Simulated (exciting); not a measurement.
The O K edge of atom 3 in SrHfO3, space group P4mm, with 1 Hf at 2.04 Å and 1 Hf at 2.10 Å (linear, site symmetry 4mm), was computed at 2 levels: exchange and screened direct term (singlet BSE) and independent particles. Common settings: exciting, all-electron LAPW+lo, LDA, 4×4×3 shifted k points, 36 conduction bands, |G+q| up to 3 bohr⁻¹, full RPA screening with nempty = 61, Lorentzian half width 0.45 eV.

Energy from the Kohn–Sham onset, core level to the lowest empty state found on the meshes used; all runs on one relative scale:

```tsv
E (eV)	run 1	run 2
-4.5	0.01	0.04
-4.0	0.02	0.04
-3.5	0.02	0.05
-3.0	0.02	0.07
-2.5	0.03	0.09
-2.0	0.03	0.13
-1.5	0.04	0.21
-1.0	0.05	0.41
-0.5	0.06	1.04
0.0	0.10	1.49
0.5	0.18	1.24
1.0	0.31	1.63
1.5	0.35	1.34
2.0	0.48	0.85
2.5	0.88	0.72
3.0	1.06	0.71
3.5	1.00	0.67
4.0	1.06	0.66
4.5	1.02	0.94
5.0	0.79	0.79
5.5	0.58	0.64
6.0	0.55	0.53
6.5	0.60	0.47
7.0	0.61	0.51
7.5	0.48	0.76
8.0	0.41	0.88
8.5	0.50	0.66
9.0	0.66	0.49
9.5	0.82	0.37
10.0	1.09	0.33
10.5	0.95	0.26
11.0	0.73	0.23
11.5	0.52	0.22
12.0	0.47	0.22
12.5	0.45	0.22
13.0	0.40	0.21
13.5	0.28	0.31
14.0	0.27	0.46
14.5	0.32	0.46
15.0	0.44	0.36
15.5	0.47	0.31
16.0	0.51	0.29
16.5	0.47	0.26
17.0	0.45	0.23
17.5	0.39	0.23
18.0	0.38	0.21
18.5	0.38	0.18
19.0	0.32	0.18
19.5	0.31	0.15
20.0	0.28	0.13
20.5	0.22	0.12
21.0	0.18	0.12
21.5	0.16	0.14
22.0	0.18	0.16
22.5	0.19	0.21
23.0	0.24	0.21
```

Q: Which run is which, and why?

Run 1: independent particles; highest local maximum in the window at 10.1 eV. Run 2: exchange and screened direct term (singlet BSE); highest local maximum in the window at 1.1 eV. The attractive direct term pulls weight down: the curves pass 0.25 at 0.8 and -1.3 eV in the order of the runs. Fine structure above the first lines is partly noise of the 48-point mesh.

Measured cost of this study's runs, whether or not they are used above (exciting, LDA, LAPW, SrHfO3, 5 atoms), on shared hosts:

| run | k-mesh | empty bands | hardware | runs | wall time |
| --- | --- | --- | --- | --- | --- |
| SCF | 4×4×4 | – | 4 MPI ranks of Arm Neoverse V1 | 2 | 2.1 to 2.5 min each |
| core-level BSE | 4×4×3 | 36 | 4 MPI ranks of Arm Neoverse V1 | 1 | 17 min |
| core-level BSE, from stored matrix elements | 4×4×3 | 36 | 4 MPI ranks of Arm Neoverse V1 | 1 | 11 min |
| independent-particle core spectrum, from stored matrix elements | 4×4×3 | 36 | 4 threads of Arm Neoverse V1 | 1 | 3 s |
| core-level BSE without the direct term, from stored matrix elements | 4×4×3 | 36 | 4 threads of Arm Neoverse V1 | 1 | 24 s |
| SCF (altered settings) | 4×4×4 | – | 4 MPI ranks of Arm Neoverse V1 | 1 | 2.5 min |
| core-level BSE (altered settings) | 2×2×2 | 36 | 4 MPI ranks of Arm Neoverse V1 | 1 | 2.2 min |

Each time is that of one step. Some steps read the files of earlier runs, which need not all be listed here.

[Banner, clock and machine lines of the logs are left out without a mark of their own.]

[Logs are printed without paths, hosts, clocks, repeated set-up lines and the standing remarks that a program may print on its own settings, such as how far it seeks lower states.]

[Hosts, paths, dates, database ids (printed as entryN), source tags and the programs' standing remarks are cut or masked in the printed files.]
